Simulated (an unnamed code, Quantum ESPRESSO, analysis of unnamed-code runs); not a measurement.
## How SiC (F-43m) screens a charge (Quantum ESPRESSO)

Aim: the relaxed cell of SiC (F-43m) and its electronic and static dielectric tensors, which screen a charged defect from its periodic copies.

Calculated with Quantum ESPRESSO 7.5; Quantum ESPRESSO plane-wave DFT, PBEsol, GBRV 1.5 PBEsol potentials.

**What experiment says.**

“Infrared properties of SiC particles” (1999, arxiv:astro-ph/9903031) quotes from earlier work for SiC, 3C (beta, cubic zinc blende) (literature average; scatter up to 0.2): ε∞ (high-frequency dielectric constant) 6.49 [average of published experimental values; polytype label garbled in the row, 3C inferred …].

### Step 1. The starting structure

The structure is cubic, space group F-43m (No. 216). Conventional cell: a = 4.360 Å, b = 4.360 Å, c = 4.360 Å, α = 90.00°, β = 90.00°, γ = 90.00°. Nearest to Si lie 4 C at 1.89 Å. Nearest to C lie 4 Si at 1.89 Å. Farther neighbours are not listed.

### Step 2. Relaxing cell and atoms

Linear response needs a structure at rest, so cell and atoms are relaxed first, and a last SCF run takes the basis of the final cell.

Input file pw.in:

```
&CONTROL
  calculation = 'vc-relax'
  prefix = 'pwscf'
  outdir = './tmp'
  pseudo_dir = './pseudo'
  tprnfor = .true.
  tstress = .true.
  disk_io = 'low'
  nstep = 70
  forc_conv_thr = 0.00019
  etot_conv_thr = 0.0001
/
&SYSTEM
  ibrav = 0
  nat = 2
  ntyp = 2
  ecutwfc = 40
  ecutrho = 324
  nbnd = 8
  occupations = 'fixed'
/
&ELECTRONS
  conv_thr = 2d-09
  electron_maxstep = 100
  mixing_beta = 0.5
/
&IONS
  ion_dynamics = 'bfgs'
/
&CELL
  press_conv_thr = 0.3
/
ATOMIC_SPECIES
Si    28.0850 si_pbesol_v1.uspp.F.UPF
C     12.0110 c_pbesol_v1.2.uspp.F.UPF
CELL_PARAMETERS angstrom
   0.0000000000    2.1800000000    2.1800000000
   2.1800000000    0.0000000000    2.1800000000
   2.1800000000    2.1800000000    0.0000000000
ATOMIC_POSITIONS crystal
Si     0.0000000000    0.0000000000    0.0000000000
C      0.2500000000    0.2500000000    0.2500000000
K_POINTS automatic
10 10 10 0 0 0
```

Run with:

```
OMP_NUM_THREADS=1 mpirun -n 4 pw.x -nk 4 -in pw.in > pw.out
```

Log:

```text
[shortened: banners, details of potentials and solvers, and blank lines are left out]
     Message from routine setup:
     using ibrav=0 with symmetry is DISCOURAGED, use correct ibrav instead
     K-points division:     npool     =       4
     G-vector sticks info
     bravais-lattice index     =            0
     lattice parameter (alat)  =       5.8260  a.u.
     unit-cell volume          =     139.8286 (a.u.)^3
     number of atoms/cell      =            2
     number of atomic types    =            2
     number of electrons       =         8.00
     number of Kohn-Sham states=            8
     kinetic-energy cutoff     =      40.0000  Ry
     charge density cutoff     =     324.0000  Ry
     scf convergence threshold =      2.0E-09
     mixing beta               =       0.5000
     number of iterations used =            8  plain     mixing
     energy convergence thresh.=      1.0E-04
     force convergence thresh. =      1.9E-04
     press convergence thresh. =      3.0E-01
     Exchange-correlation= SLA  PW   PSX  PSC
                           (   1   4  10   8   0   0   0)
     nstep                     =           70
     crystal axes: (cart. coord. in units of alat)
               a(1) = (   0.000000   0.707107   0.707107 )
               a(2) = (   0.707107   0.000000   0.707107 )
               a(3) = (   0.707107   0.707107   0.000000 )
     PseudoPot. # 1 for Si read from file:
     si_pbesol_v1.uspp.F.UPF
     Pseudo is Ultrasoft + core correction, Zval =  4.0
[...]
PseudoPot. # 2 for C  read from file:
     c_pbesol_v1.2.uspp.F.UPF
     Pseudo is Ultrasoft + core correction, Zval =  4.0
     atomic species   valence    mass     pseudopotential
     Si                4.00    28.08500     Si( 1.00)
     C                 4.00    12.01100     C ( 1.00)
     24 Sym. Ops. (no inversion) found
     site n.     atom                  positions (alat units)
         1        Si     tau(   1) = (   0.0000000   0.0000000   0.0000000  )
         2        C      tau(   2) = (   0.3535534   0.3535534   0.3535534  )
     number of k points=    47
                       cart. coord. in units 2pi/alat
        k(    1) = (   0.0000000   0.0000000   0.0000000), wk =   0.0020000
        k(    2) = (   0.0707107   0.0707107  -0.0707107), wk =   0.0160000
[...]
Dense  grid:    13803 G-vectors     FFT dimensions: (  36,  36,  36)
     Smooth grid:     4813 G-vectors     FFT dimensions: (  24,  24,  24)
     starting charge       7.9993, renormalised to       8.0000
     Self-consistent Calculation
     iteration #  1     ecut=    40.00 Ry     beta= 0.50
     total energy              =     -20.96978657 Ry
     estimated scf accuracy    <       0.42594196 Ry
     iteration #  2     ecut=    40.00 Ry     beta= 0.50
[...]
total energy              =     -21.07366316 Ry
     estimated scf accuracy    <       0.00000001 Ry
     iteration #  8     ecut=    40.00 Ry     beta= 0.50
[...]
k = 0.0000 0.0000 0.0000 (   609 PWs)   bands (ev):
    -6.0255   9.3849   9.3849   9.3849  15.5571  16.6121  16.6121  16.6121
          k = 0.0707 0.0707-0.0707 (   585 PWs)   bands (ev):
    -5.8297   8.3703   9.2499   9.2499  15.8091  16.8563  16.8563  16.8915
     [... the bands of further k-points are left out ...]
     highest occupied, lowest unoccupied level (ev):     9.3849   10.6306
!    total energy              =     -21.07366317 Ry
     estimated scf accuracy    <          3.1E-10 Ry
[...]
convergence has been achieved in   8 iterations
     Forces acting on atoms (cartesian axes, Ry/au):
     atom    1 type  1   force =    -0.00000000    0.00000000    0.00000000
     atom    2 type  2   force =     0.00000000   -0.00000000   -0.00000000
     Total force =     0.000000     Total SCF correction =     0.000000
          total   stress  (Ry/bohr**3)                   (kbar)     P=       -5.93
  -0.00004030  -0.00000000  -0.00000000           -5.93       -0.00       -0.00
  -0.00000000  -0.00004030   0.00000000           -0.00       -5.93        0.00
[...]
number of scf cycles    =   1
     number of bfgs steps    =   0
     enthalpy           new  =     -21.0736631686 Ry
     new trust radius        =       0.0023827167 bohr
[...]
new unit-cell volume =    139.40642 a.u.^3 (    20.65790 Ang^3 )
[...]
CELL_PARAMETERS (angstrom)
   0.000000000   2.177803653   2.177803653
   2.177803653   0.000000000   2.177803653
[...]
ATOMIC_POSITIONS (crystal)
Si               0.0000000000       -0.0000000000       -0.0000000000
C                0.2500000000        0.2500000000        0.2500000000
[...]
Self-consistent Calculation
[...]
k = 0.0000 0.0000 0.0000 (   609 PWs)   bands (ev):
[...]
k = 0.0708 0.0708-0.0708 (   585 PWs)   bands (ev):
[...]
[... the bands of further k-points are left out ...]
     highest occupied, lowest unoccupied level (ev):     9.4184   10.6618
!    total energy              =     -21.07367072 Ry
[...]
convergence has been achieved in   4 iterations
     Forces acting on atoms (cartesian axes, Ry/au):
[...]
Total force =     0.000000     Total SCF correction =     0.000000
          total   stress  (Ry/bohr**3)                   (kbar)     P=       -0.01
[...]
bfgs converged in   3 scf cycles and   2 bfgs steps
[...]
End of BFGS Geometry Optimization
     Final enthalpy           =     -21.0736707164 Ry
[...]
new unit-cell volume =    139.45499 a.u.^3 (    20.66510 Ang^3 )
[...]
CELL_PARAMETERS (angstrom)
[...]
ATOMIC_POSITIONS (crystal)
[...]
Self-consistent Calculation
[...]
End of self-consistent calculation
          k = 0.0000 0.0000 0.0000 (   609 PWs)   bands (ev):
    -6.0131   9.4184   9.4184   9.4184  15.6217  16.6640  16.6640  16.6640
          k = 0.0708 0.0708-0.0708 (   585 PWs)   bands (ev):
    -5.8168   8.4035   9.2834   9.2834  15.8696  16.9086  16.9086  16.9472
     [... the bands of further k-points are left out ...]
     highest occupied, lowest unoccupied level (ev):     9.4184   10.6618
!    total energy              =     -21.07366643 Ry
[...]
The total energy is the sum of the following terms:
     one-electron contribution =       5.62288988 Ry
     hartree contribution      =       2.29377229 Ry
     xc contribution           =      -8.05004030 Ry
     ewald contribution        =     -20.94028829 Ry
     convergence has been achieved in  11 iterations
     Forces acting on atoms (cartesian axes, Ry/au):
     atom    1 type  1   force =     0.00000000    0.00000000    0.00000000
     atom    2 type  2   force =     0.00000000    0.00000000    0.00000000
     Total force =     0.000000     Total SCF correction =     0.000000
          total   stress  (Ry/bohr**3)                   (kbar)     P=       -0.01
  -0.00000007   0.00000000  -0.00000000           -0.01        0.00       -0.00
  -0.00000000  -0.00000007   0.00000000           -0.00       -0.01        0.00
[...]
JOB DONE.
```

Wall time 6.8 s (4 MPI ranks of Intel Xeon Platinum 8488C (Sapphire Rapids), shared host); peak memory 0.29 GiB.

The volume goes from 20.72 to 20.67 Å³, a change of -0.3 %.

### Step 3. Response to a field and to displacements

After an SCF run on the relaxed cell, ph.x solves the response to a uniform field (electronic tensor, Born charges) and to each displacement at the zone centre; dynmat.x imposes the sum rule and adds the polar modes' share, which gives the static tensor.

Input file pw.in:

```
&CONTROL
  calculation = 'scf'
  prefix = 'pwscf'
  outdir = './tmp'
  pseudo_dir = './pseudo'
  tprnfor = .true.
  disk_io = 'low'
/
&SYSTEM
  ibrav = 0
  nat = 2
  ntyp = 2
  ecutwfc = 40
  ecutrho = 324
  nbnd = 8
  occupations = 'fixed'
/
&ELECTRONS
  conv_thr = 2d-09
  electron_maxstep = 100
  mixing_beta = 0.5
/
ATOMIC_SPECIES
Si    28.0850 si_pbesol_v1.uspp.F.UPF
C     12.0110 c_pbesol_v1.2.uspp.F.UPF
CELL_PARAMETERS angstrom
   0.0000000000    2.1780565582    2.1780565582
   2.1780565582    0.0000000000    2.1780565582
   2.1780565582    2.1780565582    0.0000000000
ATOMIC_POSITIONS crystal
Si     0.0000000000    0.0000000000    0.0000000000
C      0.2500000000    0.2500000000    0.2500000000
K_POINTS automatic
10 10 10 0 0 0
```

Input file ph.in:

```
dielectric tensors
&INPUTPH
  prefix = 'pwscf'
  outdir = './tmp'
  tr2_ph = 1d-15
  epsil = .true.
  trans = .true.
  fildyn = 'dyn'
  alpha_mix(1) = 0.5
/
0.0 0.0 0.0
```

Input file dynmat.in:

```
&INPUT
  fildyn = 'dyn'
  asr = 'crystal'
  lperm = .true.
/
```

Run with:

```
OMP_NUM_THREADS=1 mpirun -n 4 pw.x -nk 4 -in pw.in > pw.out
OMP_NUM_THREADS=1 mpirun -n 4 ph.x -nk 4 -in ph.in > ph.out
OMP_NUM_THREADS=1 dynmat.x -in dynmat.in > dynmat.out
```

Log:

```text
[shortened: banners, details of potentials and solvers, and blank lines are left out]
[banner, memory and clock lines left out]
     ./tmp/pwscf.save/
     IMPORTANT: XC functional enforced from input :
     Exchange-correlation= PBESOL
                           (   1   4  10   8   0   0   0)
     Any further DFT definition will be discarded
     Please, verify this is what you really want
     G-vector sticks info
     Number and degeneracy of irreps per q-point
       N         xq(1)         xq(2)         xq(3)   N irreps
       1   0.000000000   0.000000000   0.000000000       2
        3   3
     Calculation of q =    0.0000000   0.0000000   0.0000000
     dielectric tensors
     bravais-lattice index     =            0
     lattice parameter (alat)  =       5.8208  a.u.
     unit-cell volume          =     139.4550 (a.u.)^3
     number of atoms/cell      =            2
     number of atomic types    =            2
     kinetic-energy cut-off    =      40.0000  Ry
     charge density cut-off    =     324.0000  Ry
     convergence threshold     =      1.0E-15
     beta                      =       0.5000
     number of iterations used =            4
     Exchange-correlation= PBESOL
                           (   1   4  10   8   0   0   0)
     crystal axes: (cart. coord. in units of alat)
               a(1) = (  0.0000  0.7071  0.7071 )
               a(2) = (  0.7071  0.0000  0.7071 )
               a(3) = (  0.7071  0.7071  0.0000 )
     Atoms inside the unit cell:
     site n.  atom      mass           positions (alat units)
        1  Si     28.0850   tau(    1) = (    0.00000    0.00000    0.00000  )
        2  C      12.0110   tau(    2) = (    0.35355    0.35355    0.35355  )
     Computing dynamical matrix for
                    q = (   0.0000000   0.0000000   0.0000000 )
     25 Sym.Ops. (with q -> -q+G )
     G cutoff =  278.0682  (  13803 G-vectors)     FFT grid: ( 36, 36, 36)
     G cutoff =  137.3176  (   4693 G-vectors)  smooth grid: ( 24, 24, 24)
     number of k points=    47
                       cart. coord. in units 2pi/alat
        k(    1) = (   0.0000000   0.0000000   0.0000000), wk =   0.0020000
        k(    2) = (   0.0707107   0.0707107  -0.0707107), wk =   0.0160000
[...]
PseudoPot. # 1 for Si read from file:
     si_pbesol_v1.uspp.F.UPF
     Pseudo is Ultrasoft + core correction, Zval =  4.0
[...]
PseudoPot. # 2 for C  read from file:
     c_pbesol_v1.2.uspp.F.UPF
     Pseudo is Ultrasoft + core correction, Zval =  4.0
     Mode symmetry, T_d (-43m)  point group:
     Electric field:
     Dielectric constant
     Born effective charges as d Force / d E
     Atomic displacements:
     There are    2 irreducible representations
     Representation     1      3 modes -  To be done
     Representation     2      3 modes -  To be done
     Alpha used in Ewald sum =   2.8000
     Electric Fields Calculation
      thresh= 1.000E-02 alpha_mix =  0.500 |ddv_scf|^2 =  7.664E-08
      thresh= 2.768E-05 alpha_mix =  0.500 |ddv_scf|^2 =  5.914E-09
      thresh= 7.690E-06 alpha_mix =  0.500 |ddv_scf|^2 =  1.878E-10
      thresh= 1.370E-06 alpha_mix =  0.500 |ddv_scf|^2 =  1.692E-12
      thresh= 1.301E-07 alpha_mix =  0.500 |ddv_scf|^2 =  3.839E-14
      thresh= 1.959E-08 alpha_mix =  0.500 |ddv_scf|^2 =  2.660E-15
      thresh= 5.158E-09 alpha_mix =  0.500 |ddv_scf|^2 =  3.941E-17
     End of electric fields calculation
          Dielectric constant in cartesian axis
          (       7.082801210      -0.000000000       0.000000000 )
          (      -0.000000000       7.082801210      -0.000000000 )
          (       0.000000000      -0.000000000       7.082801210 )
          Effective charges (d Force / dE) in cartesian axis without acoustic sum rule applied (asr)
           atom    1  Si    Mean Z*:        2.71721
      Ex  (        2.71721       -0.00000       -0.00000 )
      Ey  (       -0.00000        2.71721       -0.00000 )
      Ez  (       -0.00000       -0.00000        2.71721 )
           atom    2  C     Mean Z*:       -2.72748
      Ex  (       -2.72748       -0.00000       -0.00000 )
      Ey  (       -0.00000       -2.72748        0.00000 )
      Ez  (       -0.00000        0.00000       -2.72748 )
          Effective charges Sum: Mean:       -0.01026
             -0.01026       -0.00000       -0.00000
             -0.00000       -0.01026        0.00000
[...]
Effective charges (d Force / dE) in cartesian axis with asr applied:
           atom    1  Si    Mean Z*:        2.72235
      E*x (        2.72235        0.00000        0.00000 )
      E*y (        0.00000        2.72235       -0.00000 )
      E*z (        0.00000       -0.00000        2.72235 )
           atom    2  C     Mean Z*:       -2.72235
      E*x (       -2.72235       -0.00000       -0.00000 )
      E*y (       -0.00000       -2.72235        0.00000 )
      E*z (       -0.00000        0.00000       -2.72235 )
     Representation #   1 modes #   1   2   3
     Self-consistent Calculation
[...]
Self-consistent Calculation
      thresh= 1.000E-02 alpha_mix =  0.500 |ddv_scf|^2 =  1.260E-08
      thresh= 1.122E-05 alpha_mix =  0.500 |ddv_scf|^2 =  2.732E-09
      thresh= 5.227E-06 alpha_mix =  0.500 |ddv_scf|^2 =  4.156E-11
      thresh= 6.446E-07 alpha_mix =  0.500 |ddv_scf|^2 =  4.653E-13
      thresh= 6.822E-08 alpha_mix =  0.500 |ddv_scf|^2 =  1.464E-14
      thresh= 1.210E-08 alpha_mix =  0.500 |ddv_scf|^2 =  7.936E-16
     End of self-consistent calculation
     Convergence has been achieved
     Number of q in the star =    1
     List of q in the star:
          1   0.000000000   0.000000000   0.000000000
          Dielectric constant in cartesian axis
          (       7.082801210      -0.000000000       0.000000000 )
          (      -0.000000000       7.082801210      -0.000000000 )
          (       0.000000000      -0.000000000       7.082801210 )
          Effective charges (d Force / dE) in cartesian axis without acoustic sum rule applied (asr)
           atom    1  Si    Mean Z*:        2.71721
      Ex  (        2.71721       -0.00000       -0.00000 )
      Ey  (       -0.00000        2.71721       -0.00000 )
      Ez  (       -0.00000       -0.00000        2.71721 )
           atom    2  C     Mean Z*:       -2.72748
      Ex  (       -2.72748       -0.00000       -0.00000 )
      Ey  (       -0.00000       -2.72748        0.00000 )
      Ez  (       -0.00000        0.00000       -2.72748 )
          Effective charges Sum: Mean:       -0.01026
             -0.01026       -0.00000       -0.00000
             -0.00000       -0.01026        0.00000
[...]
Effective charges (d Force / dE) in cartesian axis with asr applied:
           atom    1  Si    Mean Z*:        2.72235
      E*x (        2.72235        0.00000        0.00000 )
      E*y (        0.00000        2.72235       -0.00000 )
      E*z (        0.00000       -0.00000        2.72235 )
           atom    2  C     Mean Z*:       -2.72235
      E*x (       -2.72235       -0.00000       -0.00000 )
      E*y (       -0.00000       -2.72235        0.00000 )
      E*z (       -0.00000        0.00000       -2.72235 )
     Diagonalizing the dynamical matrix
     q = (    0.000000000   0.000000000   0.000000000 )
 **************************************************************************
     freq (    1) =      -0.380340 [THz] =     -12.686785 [cm-1]
     freq (    2) =      -0.380340 [THz] =     -12.686785 [cm-1]
     freq (    3) =      -0.380340 [THz] =     -12.686785 [cm-1]
     freq (    4) =      23.656005 [THz] =     789.079398 [cm-1]
     freq (    5) =      23.656005 [THz] =     789.079398 [cm-1]
     freq (    6) =      23.656005 [THz] =     789.079398 [cm-1]
 **************************************************************************
     Mode symmetry, T_d (-43m)  point group:
     freq (   1-   3) =        -12.7  [cm-1]   --> T_2  G_15 P_4   I+R
     freq (   4-   6) =        789.1  [cm-1]   --> T_2  G_15 P_4   I+R
     INITIALIZATION:
     DIELECTRIC CONSTANT AND EFFECTIVE CHARGES:
     DYNAMICAL MATRIX:
      Additional routines
```

Wall time 23 s (4 MPI ranks); peak memory 0.34 GiB; 88 s of CPU time.

dynmat.x ends with

```
# mode   [cm-1]    [THz]      IR
    1     -0.00   -0.0000    0.0000
    2      0.00    0.0000    0.0000
    3      0.00    0.0000    0.0000
    4    789.08   23.6560   20.3237
    5    789.08   23.6560   20.3237
    6    789.08   23.6560   20.3237

Electronic dielectric permittivity tensor (relative, adimensional)
         7.082801   -0.000000    0.000000
        -0.000000    7.082801   -0.000000
         0.000000   -0.000000    7.082801

 ... with zone-center polar mode contributions
        10.451608    0.000000   -0.000000
         0.000000   10.451608    0.000000
        -0.000000    0.000000   10.451608
```

Electronic dielectric tensor:

```
7.08 0.00 0.00
0.00 7.08 0.00
0.00 0.00 7.08
```

Static dielectric tensor:

```
10.45  0.00  0.00
 0.00 10.45  0.00
 0.00  0.00 10.45
```

Optical modes at the zone centre without the long-range field (cm⁻¹): 789, 789, 789.

### Step 4. Outcome

```json
{
 "electronic dielectric constant, mean": "7.08",
 "static dielectric constant, mean": "10.45",
 "lowest optical mode": "789 cm⁻¹",
 "highest optical mode without the long-range field": "789 cm⁻¹"
}
```

What this shows: The electrons alone screen by 7.08 on average and the ions raise this to 10.45, so the ions give 32 % of the static constant. All optical modes are real, so the cell is stable against zone-centre distortions; other wavevectors weren't tested. Before the sum rule the lowest modes stood at -13 cm⁻¹, a measure of the numerical error of soft modes. A semilocal functional tends to give too large an electronic constant, the mesh wasn't converged for it, and all is harmonic and at 0 K.

Comparison with the measured values:

| quantity | measured | PBEsol GBRV, Quantum ESPRESSO |
| --- | --- | --- |
| ε∞ (mean of the tensor) | 6.49 | 7.08 (+9.1 %) |

Measured values from arxiv:astro-ph/9903031 (1999).

**Verdict.** The ε∞ is off by +9.1 %: fair agreement. The grades are ours: good and fair within 7 and 18 % for the ε∞.

[Logs are printed without paths, hosts, clocks, repeated set-up lines and the standing remarks that a program may print on its own settings, such as how far it seeks lower states.]

[Hosts, paths, dates, database ids (printed as entryN), source tags and the programs' standing remarks are cut or masked in the printed files.]
